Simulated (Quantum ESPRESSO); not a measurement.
# Magnetic state of TmBi from several starts, part 2 of 2

Aim: find out which collinear order of TmBi costs least.

Quantum ESPRESSO 7.5; PBE with U = 7.5 eV on Tm f (atomic projectors); plane waves with SSSP 1.3 efficiency PBE potentials, no spin-orbit coupling.

So far, absolute magnetization (μB): step 2 (run 1, typed as ferro +) 1.12.

### Step 3. Run 2 (antiferro q=(0,0,1/2) +−)

This order needs a doubled cell of 4 atoms. The wavevector q is in fractions of the reciprocal vectors of the crystal's primitive cell, as the cells of these inputs are built from it; moments change sign between cells as cos(2π q·R).

pw.in

```
&CONTROL
  calculation = 'scf'
  prefix = 'pwscf'
  outdir = './tmp'
  pseudo_dir = './pseudo'
  disk_io = 'nowf'
/
&SYSTEM
  ibrav = 0
  nat = 4
  ntyp = 3
  ecutwfc = 50
  ecutrho = 400
  nbnd = 48
  occupations = 'smearing'
  smearing = 'mp'
  degauss = 0.01469973
  nspin = 2
  starting_magnetization(1) = 0.087
  starting_magnetization(2) = -0.087
  starting_magnetization(3) = 0
/
&ELECTRONS
  conv_thr = 8d-09
  electron_maxstep = 150
  mixing_beta = 0.3
/
ATOMIC_SPECIES
Tm1   168.9342 Tm.paw.z_23.atompaw.wentzcovitch.v1.2.upf
Tm2   168.9342 Tm.paw.z_23.atompaw.wentzcovitch.v1.2.upf
Bi    208.9804 Bi_pbe_v1.uspp.F.UPF
CELL_PARAMETERS angstrom
   0.0000000000    3.1200419757    3.1200419757
   3.1200419757    0.0000000000    3.1200419757
   6.2400839514    6.2400839514    0.0000000000
ATOMIC_POSITIONS crystal
Tm1     0.5000000000    0.5000000000    0.2500000000
Tm2     0.5000000000    0.5000000000    0.7500000000
Bi      0.0000000000    0.0000000000    0.0000000000
Bi      0.0000000000    0.0000000000    0.5000000000
K_POINTS automatic
8 8 4 0 0 0
HUBBARD {atomic}
U Tm1-4f 7.5000
U Tm2-4f 7.5000
```

The run is started by

```console
OMP_NUM_THREADS=1 mpirun -n 4 pw.x -nk 4 -in pw.in > pw.out
```

Log:

```text
[banner, memory and clock lines left out]
Program PWSCF v.7.5 starts

     file Tm.paw.z_23.atompaw.wentzcovitch.v1.2.upf: wavefunction(s)  6S 0P 5D 0D 4F 0F renormalized
     file Tm.paw.z_23.atompaw.wentzcovitch.v1.2.upf: wavefunction(s)  6S 0P 5D 0D 4F 0F renormalized
     Message from routine setup:
     using ibrav=0 with symmetry is DISCOURAGED, use correct ibrav instead

     bravais-lattice index     =            0
     lattice parameter (alat)  =       8.3382  a.u.
     unit-cell volume          =     819.8566 (a.u.)^3
     number of atoms/cell      =            4
     number of atomic types    =            3
     number of electrons       =        76.00
     number of Kohn-Sham states=           48
     kinetic-energy cutoff     =      50.0000  Ry
     charge density cutoff     =     400.0000  Ry
     scf convergence threshold =      8.0E-09
     mixing beta               =       0.3000
     number of iterations used =            8  plain     mixing
     Exchange-correlation= SLA  PW   PBE  PBE
                           (   1   4   3   4   0   0   0)
     Hubbard projectors: atomic
     Hubbard parameters of DFT+U (Dudarev formulation) in eV:
     U(Tm1-4f) =  7.5000
     U(Tm2-4f) =  7.5000

     Internal variables: lda_plus_u =T, lda_plus_u_kind = 0

     Internal variables: orbital_resolved =F, hub_pot_fix =F, apply_U = F

     celldm(1)=   8.338238  celldm(2)=   0.000000  celldm(3)=   0.000000
     celldm(4)=   0.000000  celldm(5)=   0.000000  celldm(6)=   0.000000

     crystal axes: (cart. coord. in units of alat)
               a(1) = (   0.000000   0.707107   0.707107 )
               a(2) = (   0.707107   0.000000   0.707107 )
               a(3) = (   1.414214   1.414214   0.000000 )

     reciprocal axes: (cart. coord. in units 2 pi/alat)
               b(1) = ( -0.707107  0.707107  0.707107 )
               b(2) = (  0.707107 -0.707107  0.707107 )
               b(3) = (  0.353553  0.353553 -0.353553 )

     PseudoPot. # 1 for Tm read from file:
     Tm.paw.z_23.atompaw.wentzcovitch.v1.2.upf
     Pseudo is Projector augmented-wave + core cor, Zval = 23.0

     PseudoPot. # 2 for Tm read from file:
     Tm.paw.z_23.atompaw.wentzcovitch.v1.2.upf
     Pseudo is Projector augmented-wave + core cor, Zval = 23.0

     PseudoPot. # 3 for Bi read from file:
     Bi_pbe_v1.uspp.F.UPF
     Pseudo is Ultrasoft + core correction, Zval = 15.0

     atomic species   valence    mass     pseudopotential
     Tm1              23.00   168.93420     Tm( 1.00)
     Tm2              23.00   168.93420     Tm( 1.00)
     Bi               15.00   208.98040     Bi( 1.00)

     Starting magnetic structure
     atomic species   magnetization
     Tm1             0.087
     Tm2            -0.087
     Bi              0.000

     12 Sym. Ops., with inversion, found ( 6 have fractional translation)

   Cartesian axes

     site n.     atom                  positions (alat units)
         1        Tm1    tau(   1) = (   0.7071068   0.7071068   0.7071068  )
         2        Tm2    tau(   2) = (   1.4142136   1.4142136   0.7071068  )
         3        Bi     tau(   3) = (   0.0000000   0.0000000   0.0000000  )
         4        Bi     tau(   4) = (   0.7071068   0.7071068   0.0000000  )

     number of k points=    35  Methfessel-Paxton smearing, width (Ry)=  0.0147
                       cart. coord. in units 2pi/alat
        k(    1) = (   0.0000000   0.0000000   0.0000000), wk =   0.0039062
        k(    2) = (   0.0883883   0.0883883  -0.0883883), wk =   0.0078125
        k(    3) = (  -0.1767767  -0.1767767   0.1767767), wk =   0.0039062
        k(    4) = (   0.0883883  -0.0883883   0.0883883), wk =   0.0234375
        k(    5) = (   0.1767767   0.0000000   0.0000000), wk =   0.0234375
        [... 30 further k-points ...]

     Dense  grid:   110769 G-vectors     FFT dimensions: (  54,  54, 108)

     Smooth grid:    39127 G-vectors     FFT dimensions: (  40,  40,  80)

     Generating pointlists ...
     new r_m :   0.2917 (alat units)  2.4321 (a.u.) for type    1
     new r_m :   0.2917 (alat units)  2.4321 (a.u.) for type    2
     new r_m :   0.2917 (alat units)  2.4321 (a.u.) for type    3

     Initial potential from superposition of free atoms

     starting charge      73.9912, renormalised to      76.0000

     negative rho (up, down):  4.288E-02 4.288E-02

     STARTING HUBBARD OCCUPATIONS:

     =================== HUBBARD OCCUPATIONS ===================
     ------------------------ ATOM    1 ------------------------
     Tr[ns(  1)] (up, down, total) =   7.00000  5.00000 12.00000
     Atomic magnetic moment for atom   1 =   2.00000
     [... lines left out ...]
     ------------------------ ATOM    2 ------------------------
     Tr[ns(  2)] (up, down, total) =   5.00000  7.00000 12.00000
     Atomic magnetic moment for atom   2 =  -2.00000
     [... lines left out ...]
     Number of occupied Hubbard levels =   24.0000

     Atomic wfc used for Hubbard projectors are NOT orthogonalized

     Starting wfcs are   82 randomized atomic wfcs
     Checking if some PAW data can be deallocated...

     Self-consistent Calculation

     iteration #  1     ecut=    50.00 Ry     beta= 0.30
     Davidson diagonalization with overlap
     ethr =  1.00E-02,  avg # of iterations =  2.8

     =================== HUBBARD OCCUPATIONS ===================
     ------------------------ ATOM    1 ------------------------
     Tr[ns(  1)] (up, down, total) =   6.98877  6.80088 13.78965
     Atomic magnetic moment for atom   1 =   0.18789
     [... lines left out ...]
     ------------------------ ATOM    2 ------------------------
     Tr[ns(  2)] (up, down, total) =   2.34842  6.98575  9.33417
     Atomic magnetic moment for atom   2 =  -4.63733
     [... lines left out ...]
     Number of occupied Hubbard levels =   23.1238

     negative rho (up, down):  4.364E-02 4.366E-02

     total energy              =   -2256.67897965 Ry
     estimated scf accuracy    <      11.10307556 Ry

     total magnetization       =    -4.44 Bohr mag/cell
     absolute magnetization    =     5.10 Bohr mag/cell

     iteration #  2     ecut=    50.00 Ry     beta= 0.30
     Davidson diagonalization with overlap
     ethr =  1.00E-02,  avg # of iterations =  4.8

     negative rho (up, down):  4.374E-02 4.376E-02

     total energy              =   -2255.24315494 Ry
     estimated scf accuracy    <     213.07977329 Ry

     total magnetization       =    -0.08 Bohr mag/cell
     absolute magnetization    =     0.22 Bohr mag/cell

     [... further iterations left out ...]

     iteration #101     ecut=    50.00 Ry     beta= 0.30
     Davidson diagonalization with overlap
     ethr =  3.69E-10,  avg # of iterations =  5.3

     negative rho (up, down):  4.522E-02 4.522E-02

     total energy              =   -2263.26597303 Ry
     estimated scf accuracy    <       0.00000003 Ry

     total magnetization       =    -0.03 Bohr mag/cell
     absolute magnetization    =     2.21 Bohr mag/cell

     iteration #102     ecut=    50.00 Ry     beta= 0.30
     Davidson diagonalization with overlap
     ethr =  4.39E-11,  avg # of iterations =  5.6

     negative rho (up, down):  4.522E-02 4.522E-02

     Magnetic moment per site  (integrated on atomic sphere of radius R)
     atom   1 (R=0.292)  charge= 21.2098  magn=  1.0568
     atom   2 (R=0.292)  charge= 21.1955  magn= -1.0886
     atom   3 (R=0.292)  charge= 13.1223  magn= -0.0001
     atom   4 (R=0.292)  charge= 13.1223  magn= -0.0001

     End of self-consistent calculation

     =================== HUBBARD OCCUPATIONS ===================
     ------------------------ ATOM    1 ------------------------
     Tr[ns(  1)] (up, down, total) =   6.96012  5.90852 12.86865
     Atomic magnetic moment for atom   1 =   1.05160
     [... lines left out ...]
     ------------------------ ATOM    2 ------------------------
     Tr[ns(  2)] (up, down, total) =   5.87754  6.95810 12.83564
     Atomic magnetic moment for atom   2 =  -1.08057
     [... lines left out ...]
     Number of occupied Hubbard levels =   25.7043

     [... lines left out ...]
     the Fermi energy is    11.6205 ev

!    total energy              =   -2263.26597325 Ry
     estimated scf accuracy    <          2.1E-09 Ry
     smearing contrib. (-TS)   =       0.00068506 Ry
     internal energy E=F+TS    =   -2263.26665831 Ry

     The total energy is F=E-TS. E is the sum of the following terms:
     one-electron contribution =    -752.50848960 Ry
     hartree contribution      =     378.33250108 Ry
     xc contribution           =    -201.02918576 Ry
     ewald contribution        =    -713.85413304 Ry
     Hubbard energy            =       0.08079289 Ry
     one-center paw contrib.   =    -974.28814388 Ry

     total magnetization       =    -0.03 Bohr mag/cell
     absolute magnetization    =     2.21 Bohr mag/cell

     convergence has been achieved in 102 iterations
```

It took 19 min on 4 MPI ranks of Arm Neoverse V1, shared host; peak memory 1.9 GiB.

Spin moment in the atom's sphere by atom:

```csv
atom,spin moment in the atom's sphere (μB)
Tm1,1.06
Tm2,-1.09
Bi3,0.00
Bi4,0.00
```

Read from the output:

```
smearing term TS       : -0.009321 eV
magnetization          : -0.034 μB
absolute magnetization : 2.207 μB
final state            : antiferromagnetic
```

### Step 4. Run 3, typed as antiferro q=(0,1/2,1/2) +−

The cell is doubled to 4 atoms to hold this order.

Changes to pw.in since step 3:

```diff
@@ -33,11 +33,11 @@
    0.0000000000    3.1200419757    3.1200419757
-   3.1200419757    0.0000000000    3.1200419757
-   6.2400839514    6.2400839514    0.0000000000
+   6.2400839514    0.0000000000    6.2400839514
+   6.2400839514    3.1200419757    3.1200419757
 ATOMIC_POSITIONS crystal
-Tm1     0.5000000000    0.5000000000    0.2500000000
-Tm2     0.5000000000    0.5000000000    0.7500000000
+Tm1     0.5000000000    0.0000000000    0.5000000000
+Tm2     0.5000000000    0.5000000000    0.5000000000
 Bi      0.0000000000    0.0000000000    0.0000000000
-Bi      0.0000000000    0.0000000000    0.5000000000
+Bi      0.0000000000    0.5000000000    0.0000000000
 K_POINTS automatic
-8 8 4 0 0 0
+8 4 8 0 0 0
 HUBBARD {atomic}
```

Log:

```text
     [... lines left out ...]
Program PWSCF v.7.5 starts
     [... lines left out ...]
     number of atoms/cell      =            4
     [... lines left out ...]
     number of electrons       =        76.00
     number of Kohn-Sham states=           48
     kinetic-energy cutoff     =      50.0000  Ry
     charge density cutoff     =     400.0000  Ry
     scf convergence threshold =      8.0E-09
     [... lines left out ...]
     16 Sym. Ops., with inversion, found
     [... lines left out ...]
     number of k points=    39  Methfessel-Paxton smearing, width (Ry)=  0.0147
     [... lines left out ...]
     iteration # 59     ecut=    50.00 Ry     beta= 0.30
     [... lines left out ...]
     Magnetic moment per site  (integrated on atomic sphere of radius R)
     atom   1 (R=0.292)  charge= 21.0443  magn=  1.5246
     atom   2 (R=0.292)  charge= 21.1915  magn= -1.1105
     atom   3 (R=0.292)  charge= 13.1304  magn= -0.0072
     atom   4 (R=0.292)  charge= 13.1649  magn= -0.0005
     [... lines left out ...]
     Tr[ns(  1)] (up, down, total) =   7.00227  5.50384 12.50611
     [... lines left out ...]
     Tr[ns(  2)] (up, down, total) =   5.86762  6.96356 12.83117
     [... lines left out ...]
     the Fermi energy is    11.7991 ev
!    total energy              =   -2263.13916930 Ry
     estimated scf accuracy    <          2.0E-09 Ry
     smearing contrib. (-TS)   =      -0.00128733 Ry
     [... lines left out ...]
     total magnetization       =     0.40 Bohr mag/cell
     absolute magnetization    =     2.70 Bohr mag/cell
     convergence has been achieved in  59 iterations
```

Elapsed: 17 min, on 4 MPI ranks; peak memory 2 GiB.

Spin moment in the atom's sphere by atom:

```csv
atom,spin moment in the atom's sphere (μB)
Tm1,1.52
Tm2,-1.11
Bi3,-0.01
Bi4,0.00
```

Read from the output:

| Property | Result |
| --- | --- |
| smearing term TS | 0.01751 eV |
| magnetization | 0.403 μB |
| absolute magnetization | 2.697 μB |
| final state | ferrimagnetic |

### Step 5. Run 4, typed as no spin polarisation

pw.in

```
&CONTROL
  calculation = 'scf'
  prefix = 'pwscf'
  outdir = './tmp'
  pseudo_dir = './pseudo'
  disk_io = 'nowf'
/
&SYSTEM
  ibrav = 0
  nat = 2
  ntyp = 2
  ecutwfc = 50
  ecutrho = 400
  nbnd = 26
  occupations = 'smearing'
  smearing = 'mp'
  degauss = 0.01469973
/
&ELECTRONS
  conv_thr = 4d-09
  electron_maxstep = 150
  mixing_beta = 0.3
/
ATOMIC_SPECIES
Tm    168.9342 Tm.paw.z_23.atompaw.wentzcovitch.v1.2.upf
Bi    208.9804 Bi_pbe_v1.uspp.F.UPF
CELL_PARAMETERS angstrom
   0.0000000000    3.1200419757    3.1200419757
   3.1200419757    0.0000000000    3.1200419757
   3.1200419757    3.1200419757    0.0000000000
ATOMIC_POSITIONS crystal
Tm      0.5000000000    0.5000000000    0.5000000000
Bi      0.0000000000    0.0000000000    0.0000000000
K_POINTS automatic
8 8 8 0 0 0
HUBBARD {atomic}
U Tm-4f 7.5000
```

Log:

```text
     [... lines left out ...]
Program PWSCF v.7.5 starts
     [... lines left out ...]
     number of atoms/cell      =            2
     [... lines left out ...]
     number of electrons       =        38.00
     number of Kohn-Sham states=           26
     kinetic-energy cutoff     =      50.0000  Ry
     charge density cutoff     =     400.0000  Ry
     scf convergence threshold =      4.0E-09
     [... lines left out ...]
     48 Sym. Ops., with inversion, found
     [... lines left out ...]
     number of k points=    29  Methfessel-Paxton smearing, width (Ry)=  0.0147
     [... lines left out ...]
     iteration # 26     ecut=    50.00 Ry     beta= 0.30
     [... lines left out ...]
     Tr[ns(  1)] =  12.94673
     [... lines left out ...]
     the Fermi energy is    11.6506 ev
!    total energy              =   -1131.41778868 Ry
     estimated scf accuracy    <          1.6E-10 Ry
     smearing contrib. (-TS)   =      -0.00101665 Ry
     [... lines left out ...]
     convergence has been achieved in  26 iterations
```

Wall time 39 s (4 MPI ranks); peak memory 0.87 GiB; 2.6 min of CPU time.

Numbers from this step:

* smearing term TS: 0.01383 eV
* final state: non-magnetic (no spin polarisation)

### Step 6. Ranking

An order is kept where moments of 0.15 μB or more survive with the typed signs; meshes match where a doubled cell samples the same k points as the first cell.

Ferrimagnetic means that a moment over 0.15 μB on a transition or rare-earth metal, induced ones included, opposes the net moment. Orders:

```csv
start,final state,typed order kept,energy over the lowest (meV a seeded atom),largest site moment (μB),net moment (μB a cell of the first run),mesh matched,CPU time (s)
ferro +,ferromagnetic,yes,0,1.073,1.106,yes,218.7
"antiferro q=(0,0,1/2) +-",antiferromagnetic,yes,212.3,1.089,0.01722,yes,4651
"antiferro q=(0,1/2,1/2) +-",ferrimagnetic,yes,1075,1.525,0.2017,yes,4080
no spin polarisation,non-magnetic,-,3140,0,0,yes,156.6
```

### Step 7. Fillings of the first corrected shells

```csv
start,type,spin,occupation numbers
ferro +,Tm,up,0.990 0.990 0.990 0.996 0.996 0.996 1.000
ferro +,Tm,down,0.000 0.971 0.971 0.971 0.994 0.994 0.994
"antiferro q=(0,0,1/2) +-",Tm1,up,0.989 0.989 0.996 0.996 0.996 0.996 0.998
"antiferro q=(0,0,1/2) +-",Tm1,down,0.001 0.968 0.968 0.991 0.991 0.993 0.995
"antiferro q=(0,0,1/2) +-",Tm2,up,0.001 0.959 0.970 0.970 0.990 0.990 0.999
"antiferro q=(0,0,1/2) +-",Tm2,down,0.989 0.990 0.990 0.995 0.995 1.000 1.001
"antiferro q=(0,1/2,1/2) +-",Tm1,up,0.998 0.999 0.999 1.001 1.001 1.002 1.002
"antiferro q=(0,1/2,1/2) +-",Tm1,down,0.256 0.256 0.995 0.998 0.998 1.000 1.001
"antiferro q=(0,1/2,1/2) +-",Tm2,up,0.001 0.942 0.942 0.992 0.997 0.997 0.997
"antiferro q=(0,1/2,1/2) +-",Tm2,down,0.987 0.987 0.997 0.998 0.998 0.998 0.999
```

### Step 8. What came out

```yaml
moments_largest_by_run: 1.07, 1.09, 1.52, 0 μB
spread_of_the_energies_of_the_runs_with_moments: 1075 meV a seeded atom
```

What this shows: Under a U these runs seem to end in unlike orbital states: the fillings of their corrected shells differ, or their energies lie too far apart for exchange alone. The differences are then no exchange energies, and the ranking says little of the magnetic order. Seeding all runs from one set of occupation matrices is the usual remedy. Open 4f shells have many stationary orbital fillings, so the state need not be the lowest, and spin-only moments miss the orbital part. The smearing is not Fermi–Dirac, so its width is no temperature.

[Logs and program files are shortened in this print: banners, set-up blocks, solver, clock and traceback lines can be left out without a mark of their own.]

[Logs are printed without paths, hosts, clocks, repeated set-up lines and the standing remarks that a program may print on its own settings, such as how far it seeks lower states.]

[Hosts, paths, dates, database ids (printed as entryN), source tags and the programs' standing remarks are cut or masked in the printed files.]

[Where a cell is said to come from a database of computed structures, the database is the Materials Project.]
